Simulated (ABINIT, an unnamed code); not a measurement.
# Hf (Hafnium): phonons and their coupling to the electrons, part 6 of 6

How strong is the electron-phonon coupling in Hf (Hafnium)?

ABINIT 10.8.3; DFT PBE, scalar-relativistic, plane waves, PseudoDojo norm-conserving pseudopotentials.

So far, electron-phonon coupling constant: step 10 (coupling on the Fermi surface) 0.49; step 11 (integration Gaussian, broadening 0.005 Ha) 0.478; step 12 (integration Gaussian, broadening 0.01 Ha) 0.786. Also logarithmic mean frequency weighted by the coupling (K): step 10 135; step 11 127; step 12 125.

## 14. A second program

A second program on the same cell, potentials, cutoff and meshes tests the implementation of the phonon response, not its convergence. Its couplings are summed in its own way.

This step: DFT PBE, scalar-relativistic, plane waves, PseudoDojo norm-conserving pseudopotentials (unnamed code).

input.yaml reads:

```yaml
crystal:
  lattice:
    - [3.2046017294, 0.0, 0.0]
    - [-1.6023008647, 2.7752665067, 0.0]
    - [0.0, 0.0, 5.0735671452]
  atoms:
    - { symbol: Hf, position: [0.3333333333, 0.6666666667, 0.25] }
    - { symbol: Hf, position: [0.6666666667, 0.3333333333, 0.75] }
kpoints:
  mp_grid: { grid: [12, 12, 6] }
hamiltonian:
  xc: pbe
  pseudopotentials: { kind: nc, accuracy: standard }
scf:
  occupations: { method: gaussian, width: 0.27211 }
output:
  eigenvalues: true
basis:
  ecutwfc: 680.285
phonons:
  method: dfpt
  qmesh: [4, 4, 2]
  temperatures: { t_max: 1000, t_step: 50 }
  qpath:
    path:
      - [[0.0, 0.0, 0.0], [0.5, 0.0, 0.0], [0.33333333, 0.33333333, 0.0], [0.0, 0.0, 0.0], [0.0, 0.0, 0.5], [0.5, 0.0, 0.5], [0.33333333, 0.33333333, 0.5], [0.0, 0.0, 0.5]]
      - [[0.5, 0.0, 0.5], [0.5, 0.0, 0.0]]
      - [[0.33333333, 0.33333333, 0.5], [0.33333333, 0.33333333, 0.0]]
    npoints: 10
  electrical_resistivity: { temperatures: [77, 300], mesh: [24, 24, 12] }
```

Command:

```bash
$ dft run input.yaml --threads 16 --pin off --max-ram 32768MiB --backend cpu --events-out ev --progress --plain --runs-dir out
```

Numbers of over 12 decimals in the logs are rounded to 6 here.

The program printed:

```text
Warning: basis.ecutwfc = 680.285 eV is below the records' recommended 789.130201 eV, and the density's cutoff is lower with it unless basis.ecutrho_ratio is high enough to keep the records' density cutoff: compare with a run at a higher cutoff
Engine: dft, aarch64-unknown-linux-gnu
Pseudopotentials: kind: nc
Pseudopotential: Hf, nc, valence charge 12, recommended cutoff 789.130201 eV (normal), Hf.nc.paw (PseudoDojo's, or run here from an input of PseudoDojo's; its table is named by hamiltonian.pseudopotentials.accuracy)
Functional definition: PBE
  parameter kappa = 0.804
  parameter beta = 0.066725
  exchange = pbe_x(kappa = kappa, mu = beta*pi^2/3)
  correlation = pbe_c(beta = beta)
Crystal: 2 atoms, lattice volume = 45.122 Å³
Basis set: ecut = 680.285 eV, 1797 PW (Γ), exchange–correlation on 60×60×96 points (8 copies of the dense FFT grid, shifted against one another)
Bands: 16, of which v1, the nominal top of the filled ones, is band 12 counted from 1 (11 counted from 0)
Symmetry: 24 space group operations
k-points: 76 of 864
Non-local potential: Hf, projectors of the file, l = 0: 2, l = 1: 2, l = 2: 2, l = 3: 2
Initial density: superposition of atomic densities (chi_scale 0.1, normalization cell)
Initial wavefunctions: pseudopotential atomic-orbital guess
Functional: x = pbe(κ = 0.804, μ = 0.219515), c = pbe(β = 0.066725)
SCF iter   1: F=—  HF=-3070.385708 eV  |F-HF|=—  |Δ(HF+E_count)|=         —  Δρ=3.24e-2  dr2=5.75e-1  ethr=3.10e-3  ⟨swp⟩=5.8  Hψ=14029  notcnv=0
automatic band count: the SCF goes on with 20 bands, as 16 were too few: they end inside the smearing window of the response
preconditioner: auto → none  [metal: Δε(μ)=0.037 eV  Ē_g=6.008 eV  σ=0.272 eV  W_gap=0.08  n_scr=8 (ndim 8)  ℏωp=15.6 eV  f_vac=0.000  D(μ)=1.54/eV (n_scr^D=10)  sad-step TF]
SCF iter   2: F=—  HF=-3070.278556 eV  |F-HF|=—  |Δ(HF+E_count)|=   1.07e-1  Δρ=2.11e-2  dr2=2.40e-1  ethr=2.39e-3  ⟨swp⟩=1.1  Hψ=2148  notcnv=0
SCF iter   3: F=—  HF=-3070.207753 eV  |F-HF|=—  |Δ(HF+E_count)|=   7.08e-2  Δρ=9.35e-4  dr2=1.57e-4  ethr=9.99e-4  ⟨swp⟩=3.0  Hψ=2618  notcnv=0
SCF iter   4: F=—  HF=-3070.207769 eV  |F-HF|=—  |Δ(HF+E_count)|=   1.63e-5  Δρ=2.26e-4  dr2=7.51e-6  ethr=6.55e-7  ⟨swp⟩=3.0  Hψ=2678  notcnv=0
SCF iter   5: F=—  HF=-3070.207773 eV  |F-HF|=—  |Δ(HF+E_count)|=   4.27e-6  Δρ=4.32e-5  dr2=4.11e-7  ethr=3.13e-8  ⟨swp⟩=2.7  Hψ=2268  notcnv=0
SCF iter   6: F=—  HF=-3070.207773 eV  |F-HF|=—  |Δ(HF+E_count)|=   5.45e-7  Δρ=4.87e-6  dr2=6.93e-9  ethr=1.71e-9  ⟨swp⟩=2.3  Hψ=1995  notcnv=0  defer=68
SCF iter   7: F=—  HF=-3070.207773 eV  |F-HF|=—  |Δ(HF+E_count)|=  3.43e-10  Δρ=5.88e-7  dr2=1.11e-10  ethr=2.89e-11  ⟨swp⟩=2.7  Hψ=2504  notcnv=0  defer=76
SCF iter   8: F=-3070.207773 eV  HF=-3070.207773 eV  |F-HF|=9.09e-13  |Δ(HF+E_count)|=  6.23e-11  Δρ=8.11e-8  dr2=2.00e-12  ethr=1.00e-12  ⟨swp⟩=15.0  Hψ=10376  notcnv=0
SCF 1 converged in 8 iterations: F = -3070.207773 eV  dr2 = 2.00e-12
NSCF: frozen V_eff on 76 k-points
NSCF: frozen V_eff on 172 k-points
DFPT response loops at q = (0, 0, 0) (fractional): preconditioner auto → Kerker (q_TF=auto, 2.456 Å⁻¹) (partly filled bands, converged f_vac=0.000); β = 1.00, the filter's whole step (`scf.mixing.beta` (0.50) is not read by the response loops under this deck's `scf.mixing.preconditioner`; to damp them name `kerker` or `kerker_dos`, under which they read `scf.mixing.beta`, and type it under 1.00, their step now; both keys bind the ground state too); Broyden in place of MSR1
NSCF: frozen V_eff on 344 k-points
DFPT response loops at q = (0, 0, -0.5) (fractional): mixed as the last ones told, above
NSCF: frozen V_eff on 624 k-points
DFPT response loops at q = (0, 0.25, 0) (fractional): mixed as the last ones told, above
NSCF: frozen V_eff on 624 k-points
DFPT response loops at q = (0, 0.25, -0.5) (fractional): mixed as the last ones told, above
NSCF: frozen V_eff on 344 k-points
DFPT response loops at q = (0, -0.5, 0) (fractional): mixed as the last ones told, above
NSCF: frozen V_eff on 344 k-points
DFPT response loops at q = (0, -0.5, -0.5) (fractional): mixed as the last ones told, above
NSCF: frozen V_eff on 1152 k-points
DFPT response loops at q = (0.25, 0.25, 0) (fractional): mixed as the last ones told, above
NSCF: frozen V_eff on 1152 k-points
DFPT response loops at q = (0.25, 0.25, -0.5) (fractional): mixed as the last ones told, above
Bands: 20, of which v1, the nominal top of the filled ones, is band 12 counted from 1 (11 counted from 0)
SCF iter   1: F=—  HF=-3070.385708 eV  |F-HF|=—  |Δ(HF+E_count)|=         —  Δρ=3.24e-2  dr2=5.75e-1  ethr=3.10e-3  ⟨swp⟩=5.8  Hψ=7900  notcnv=0
SCF iter   2: F=—  HF=-3070.278556 eV  |F-HF|=—  |Δ(HF+E_count)|=   1.07e-1  Δρ=2.11e-2  dr2=2.40e-1  ethr=2.39e-3  ⟨swp⟩=1.1  Hψ=2148  notcnv=0
SCF iter   3: F=—  HF=-3070.207753 eV  |F-HF|=—  |Δ(HF+E_count)|=   7.08e-2  Δρ=9.35e-4  dr2=1.57e-4  ethr=9.99e-4  ⟨swp⟩=3.0  Hψ=2618  notcnv=0
SCF iter   4: F=—  HF=-3070.207769 eV  |F-HF|=—  |Δ(HF+E_count)|=   1.63e-5  Δρ=2.26e-4  dr2=7.51e-6  ethr=6.55e-7  ⟨swp⟩=3.0  Hψ=2678  notcnv=0
SCF iter   5: F=—  HF=-3070.207773 eV  |F-HF|=—  |Δ(HF+E_count)|=   4.27e-6  Δρ=4.32e-5  dr2=4.11e-7  ethr=3.13e-8  ⟨swp⟩=2.7  Hψ=2268  notcnv=0
SCF iter   6: F=—  HF=-3070.207773 eV  |F-HF|=—  |Δ(HF+E_count)|=   5.45e-7  Δρ=4.87e-6  dr2=6.93e-9  ethr=1.71e-9  ⟨swp⟩=2.3  Hψ=1995  notcnv=0  defer=68
SCF iter   7: F=—  HF=-3070.207773 eV  |F-HF|=—  |Δ(HF+E_count)|=  3.43e-10  Δρ=5.88e-7  dr2=1.11e-10  ethr=2.89e-11  ⟨swp⟩=2.7  Hψ=2504  notcnv=0  defer=76
SCF iter   8: F=-3070.207773 eV  HF=-3070.207773 eV  |F-HF|=9.09e-13  |Δ(HF+E_count)|=  9.28e-11  Δρ=8.12e-8  dr2=2.02e-12  ethr=1.00e-12  ⟨swp⟩=4.5  Hψ=4292  notcnv=0
SCF 2 converged in 8 iterations: F = -3070.207773 eV  dr2 = 2.02e-12
NSCF: frozen V_eff on 76 k-points
NSCF: frozen V_eff on 150 k-points
[...]
SCF converged after 8 iterations
Free energy (F): -3070.207773 eV
Harris-Foulkes:  -3070.207773 eV  (|F-HF|=9.09e-13)
Internal energy: -3070.144946 eV  (E = F + TS)
E sigma→0 (E₀):  -3070.176359 eV
Entropy (-TS):   -0.062827 eV (-31.413 meV/atom)
Fermi energy:    14.471301 eV
--- Per-component energies (eV) ---
  E_band       = -283.889818
  E_kinetic    = 786.875454
  E_local      = -1498.513309  (includes V_loc(G=0)·N_el)
  E_nonlocal   = 148.544698
  E_hartree    = 387.555187
  E_xc         = -775.496538
  E_vxc        = -495.906999  (∫ρ·V_xc dr)
  E_ewald      = -2119.110437
  E_smearing   = -0.062827  (= −TS)
  E_closure    = 0.000000  (closes the sum)
  Σ components = -3070.207773   (vs F -3070.207773, Δ=0.00e0)
--- Band table (eV; the first three rows and the last of 76) ---
  k-point 0: bands = [... 8 lower, 7.1314, 10.7978, 15.0817, 15.6692, 15.6692, 15.9402, 16.4808, 16.4808, ... 4 higher]
  k-point 1: bands = [... 8 lower, 7.3826, 10.6497, 14.7689, 15.5454, 15.5454, 15.7219, 16.2819, 16.2819, ... 4 higher]
  k-point 2: bands = [... 8 lower, 8.0882, 10.0721, 14.4361, 15.1876, 15.4454, 15.4454, 15.8843, 15.8843, ... 4 higher]
  k-point 75: bands = [... 8 lower, 12.7454, 12.7454, 13.0377, 13.0377, 14.2761, 14.2761, 17.0010, 17.0010, ... 4 higher]
--- Phonons (Γ-DFPT): 2 representative perturbations + reference (Σ response iterations 8) ---
  ASR residual: 5.538e-5 → 0.000e0 eV/Å²; symmetrization residual: 5.684e-14 eV/Å²
  ASR residual per site (eV/Å²): 5.54e-5 5.54e-5
  Γ frequencies (cm⁻¹): 0.00 0.00 0.00 77.87 77.87 102.46
--- Phonons (arbitrary-q DFPT): 8 irreducible q on the 4×4×2 mesh ---
  q = [0.0000, 0.0000, 0.0000] (star 1, of the zone-centre solve; hermiticity 3.30e-14, symmetrization 1.65e-14): 0.00 0.00 0.00 77.87 77.87 102.46
  q = [0.0000, 0.0000, -0.5000] (star 1, 2 solved perturbations in 248 linear systems a pass and spin channel, the states on 172 of 864 k-point pairs; hermiticity 5.82e-13, symmetrization 2.91e-13): 55.09 55.09 55.09 55.09 105.87 105.87
  q = [0.0000, 0.2500, 0.0000] (star 6, 3 solved perturbations on 312 of 864 k-point pairs; hermiticity 9.16e-9, symmetrization 1.04e-13): 47.75 52.67 94.57 105.55 107.43 118.82
  q = [0.0000, 0.2500, -0.5000] (star 6, 3 solved perturbations on 312 of 864 k-point pairs; hermiticity 8.56e-9, symmetrization 3.82e-14): 79.55 79.55 83.69 83.69 127.55 127.55
  q = [0.0000, -0.5000, 0.0000] (star 3, 3 solved perturbations on 172 of 864 k-point pairs; hermiticity 5.45e-14, symmetrization 5.91e-14): 63.77 71.22 117.65 118.80 122.56 131.80
  q = [0.0000, -0.5000, -0.5000] (star 3, 3 solved perturbations on 172 of 864 k-point pairs; hermiticity 1.29e-8, symmetrization 2.51e-14): 96.42 96.42 98.03 98.03 144.82 144.82
  q = [0.2500, 0.2500, 0.0000] (star 6, 2 solved perturbations in 888 linear systems a pass and spin channel, the states on 576 of 864 k-point pairs; hermiticity 1.87e-9, symmetrization 1.12e-13): 77.31 94.92 102.19 110.73 120.08 140.90
  q = [0.2500, 0.2500, -0.5000] (star 6, 2 solved perturbations in 888 linear systems a pass and spin channel, the states on 576 of 864 k-point pairs; hermiticity 5.74e-10, symmetrization 1.17e-12): 64.93 64.93 124.96 124.96 139.54 139.54
  sum rule: each row above includes the acoustic sum rule's correction from the zone centre's row sums; it moved no ω² by more than (0.29 cm⁻¹)²
  mesh force constants: q→R imaginary residual 3.33e-18; ASR residual 5.538e-5 → 0.000e0 eV/Å²; symmetrization residual 2.665e-15 eV/Å²
  interpolated dispersion: 93 rows × 6 modes
  density of states and harmonic sums: on the 24×24×12 q-mesh, interpolated from the force constants of a 4×4×2 supercell (no non-analytic term)
  largest difference from the sums on the solved wave vectors: F 2.29e-2 eV, S 3.09e-5 and C_V 8.04e-6 eV/K
  zero-point energy: 0.037204 eV/cell   skipped modes (ω ≤ 0): 3   left out of the sums: 7.23e-5 of the cell's modes: C_V's classical limit lies that fraction below 3 k_B per atom; for a crystal, a wire or a layer, F and S can be off by more, and a phonons.interpolated_qmesh denser along its periods is the remedy for the sampling
--- Electrical resistivity: potentials and phonons of a 4×4×2 supercell ---
  scattering by harmonic phonons alone, with no dipole-dipole term; scattering by other electrons, impurities, surfaces and spin disorder is left out, and so is spin–orbit coupling
  the resistivity is that of a variational response, whose dependence on the energy is improved iteratively
  at the Fermi level of each mesh (of a tensor a third of its trace):
           mesh   spin    states/(eV spin)  plasma energy (eV)         λ      λ_tr    ħω_log (meV)
       24×24×12                     0.6852              4.1100    0.3941    0.4320          10.739
        12×12×6                     0.7068              4.2132    0.4051    0.4435          10.699
          6×6×3                     0.8841              4.3015    0.5157    0.5652          11.014
  resistivity on the deck's mesh, µΩ·cm:
     T (K)       trace/3  mesh converged            xx            yy            zz    lowest order   relaxation time
     77.00      5.9115e0              no      6.0716e0      6.0716e0      5.5913e0        6.2125e0          5.4932e0
    300.00      3.0361e1              no      3.1027e1      3.1027e1      2.9027e1        3.1090e1          2.8168e1
  mean free path at 77 K (of a tensor a third of its trace): 26.7 nm by what each carries, 23.9 by the Fermi surface alone
  Hall coefficient in a weak field at 77 K (a third of the trace): -8.742e-11 m³/C (as a tensor it moves by 15.4 % between the two finest meshes); by each state's relaxation time: -7.621e-11 m³/C; by a constant relaxation time: -1.418e-10 m³/C
  mean free path at 300 K (of a tensor a third of its trace): 5.07 nm by what each carries, 4.66 by the Fermi surface alone
  Hall coefficient in a weak field at 300 K (a third of the trace): -9.687e-11 m³/C (as a tensor it moves by 13.9 % between the two finest meshes); by each state's relaxation time: -8.344e-11 m³/C; by a constant relaxation time: -1.388e-10 m³/C
  the resistivity times a path that all electrons share, by the Fermi surface of the deck's mesh alone (a third of the trace): 1.419e-15 Ω·m²
  not converged in the mesh (λ; λ_tr; the resistivity at 77 K by 5.61 %; the resistivity at 300 K by 4.38 %): between neighbouring meshes, the two finest first, λ moves by 2.79 % and 27.30 %, λ_tr by 2.70 % and 27.48 % and the resistivity by up to 5.61 % and 52.29 %; an estimate, no bound, puts it up to 1.5e-7 % above the Boltzmann equation's exact value after up to 4 iterations (at most 30 are made, fewer where the estimate is under 1.0e-6 % of each spin channel's own resistivity)
  vibrations of 32 cells: unjudged by the run; compare a larger repeat
  the changes of the potential over all sites missed a rigid shift's by 0.00 % (the site terms' by 0.00 %)
  at the force constants' own smearing the fine mesh and the k-points of their solves give squared frequencies that differ by 1.3 % of the larger at the most, at (0.25, 0.25, -0.5)
```

Elapsed: 3 min, on 16 threads of Arm Neoverse V2, shared host; peak memory 3.6 GiB; 45 min of CPU time.

Numbers from this step:

```yaml
sum_rule_residual_before_enforcement: 5.54e-5 eV/Å²
mean_frequency: 100 cm⁻¹
debye_temperature_second_moment: 193 K
logarithmic_mean_frequency: 95.6 cm⁻¹
electron_phonon_coupling_constant: 0.3941
logarithmic_mean_frequency_weighted_by_the_coupling: 124.6 K
highest_optical_zone_centre_mode_no_lo_to_term: 102.5 cm⁻¹
lowest_optical_zone_centre_mode: 77.87 cm⁻¹
lowest_mode_on_the_q_mesh_acoustic_ones_at_the_zone_centre_apart: 47.75 cm⁻¹
heat_capacity_at_300_k: 24.43 J/(mol atoms K)
vibrational_entropy_at_300_k: 44.66 J/(mol atoms K)
```

The alpha^2 F has structure finer than the step of the table below, so its rows give means over 0.5 meV, whole bins alone (the curve runs from 0.037 to 18.7 meV). Peaks (meV: height): 8.45: 0.369, 12.76: 0.303, 13.86: 0.333, 15.18: 0.450, 17.44: 0.204.

Alpha^2 F against phonon energy; means over each step:

| phonon energy (meV) | alpha^2 F |
| --- | --- |
| 0.5 | 5.5e-6 |
| 1.0 | 1.8e-4 |
| 1.5 | 9.3e-4 |
| 2.0 | 0.00193 |
| 2.5 | 0.00314 |
| 3.0 | 0.00450 |
| 3.5 | 0.00602 |
| 4.0 | 0.00780 |
| 4.5 | 0.0102 |
| 5.0 | 0.0134 |
| 5.5 | 0.0176 |
| 6.0 | 0.0227 |
| 6.5 | 0.0291 |
| 7.0 | 0.0460 |
| 7.5 | 0.113 |
| 8.0 | 0.191 |
| 8.5 | 0.337 |
| 9.0 | 0.251 |
| 9.5 | 0.191 |
| 10.0 | 0.165 |
| 10.5 | 0.142 |
| 11.0 | 0.129 |
| 11.5 | 0.122 |
| 12.0 | 0.115 |
| 12.5 | 0.182 |
| 13.0 | 0.267 |
| 13.5 | 0.238 |
| 14.0 | 0.286 |
| 14.5 | 0.294 |
| 15.0 | 0.348 |
| 15.5 | 0.268 |
| 16.0 | 0.176 |
| 16.5 | 0.169 |
| 17.0 | 0.150 |
| 17.5 | 0.141 |
| 18.0 | 0.0382 |

## 15. The two compared: ABINIT PseudoDojo and the unnamed code, PseudoDojo

Numbers from this step:

* root-mean-square difference: 0.05 cm⁻¹
* largest difference: 0.12 cm⁻¹
* root-mean-square difference on the path: 0 cm⁻¹
* largest difference on the path: 0.1 cm⁻¹

The 12 of 45 modes that differ most. Frequencies side by side:

| q (reciprocal lattice) | mode | ABINIT PseudoDojo (cm⁻¹) | unnamed code, PseudoDojo (cm⁻¹) |
| --- | --- | --- | --- |
| 0.25 0 0 | 1 | 47.84 | 47.75 |
| 0.25 0 0 | 3 | 94.63 | 94.57 |
| 0.5 0 0 | 1 | 63.85 | 63.77 |
| 0 0 0.5 | 1 | 55.21 | 55.09 |
| 0 0 0.5 | 2 | 55.21 | 55.09 |
| 0 0 0.5 | 3 | 55.21 | 55.09 |
| 0 0 0.5 | 4 | 55.21 | 55.09 |
| 0.25 0 0.5 | 4 | 83.75 | 83.69 |
| 0.25 0.25 0.5 | 1 | 65 | 64.93 |
| 0.25 0.25 0.5 | 2 | 65 | 64.93 |
| 0.25 0.25 0.5 | 3 | 125 | 125 |
| 0.25 0.25 0.5 | 4 | 125 | 125 |

The two runs side by side. Further quantities:

| quantity | ABINIT PseudoDojo | unnamed code, PseudoDojo |
| --- | --- | --- |
| λ | 0.49 | 0.394 |
| ω_log (K) | 135.4 | 124.6 |

The interpolated bands of the two lie on top of each other.

At the solved wavevectors the largest difference (acoustic modes at Γ apart) is 0.08 % of the highest mode; λ differs by 24 %.

## 16. Results

```json
{
 "space group after relaxation": "P6_3/mmc",
 "volume per atom": "22.6 Å³",
 "highest optical zone-centre mode (no LO-TO term)": "102.4 cm⁻¹",
 "lowest optical zone-centre mode": "77.9 cm⁻¹",
 "q mesh": "4×4×2",
 "lowest mode on the q mesh (acoustic ones at the zone centre apart)": "47.8 cm⁻¹",
 "zero-point energy per atom": "18.6 meV",
 "heat capacity at 300 K": "24.4 J/(mol atoms K)",
 "vibrational entropy at 300 K": "44.6 J/(mol atoms K)",
 "electron-phonon coupling constant": "0.49",
 "logarithmic mean frequency weighted by the coupling": "135.4 K",
 "density of states at the Fermi level": "1.37 states/eV/cell",
 "imaginary modes on the q mesh": "none",
 "largest difference from the unnamed code, PseudoDojo": "0.12 cm⁻¹"
}
```

What this shows: These meshes don't fix the electron-phonon coupling of Hf (Hafnium): λ on the q mesh runs from 0.48 to 0.79 with the way of summing. Hf (Hafnium) is dynamically stable on the 4×4×2 mesh; its spectrum reaches 148 cm⁻¹. At the PBE level the optical modes of Hf (Hafnium) at the zone centre run from 78 to 102 cm⁻¹. The base run prints -0.57 GPa, mostly the error of a finite basis; the relaxation, with a smoothed and higher cutoff, had brought the cell to rest. λ is 0.49 by tetrahedra on the dense mesh and 0.39 by the unnamed code's sums without a broadening; neither is converged in the meshes. ABINIT PseudoDojo and the unnamed code, PseudoDojo agree to 0.12 cm⁻¹ (0.08 % of the highest mode compared) on all solved modes but the acoustic ones at Γ. These are harmonic frequencies at zero temperature: anharmonic shifts and linewidths and thermal expansion are left out. Spin-orbit coupling is left out, which can matter for the heavy elements here. In a metal the frequencies hang on the k mesh and the smearing, most of all near Kohn anomalies. The unnamed code warns that the cutoff lies 14 % under the one recommended for these files; agreement at one cutoff is not convergence.

[Host names and launcher messages were left out of these logs when they were recorded.]

[Logs are printed without paths, hosts, clocks, repeated set-up lines and the standing remarks that a program may print on its own settings, such as how far it seeks lower states.]

[Hosts, paths, dates, database ids (printed as entryN), source tags and the programs' standing remarks are cut or masked in the printed files.]
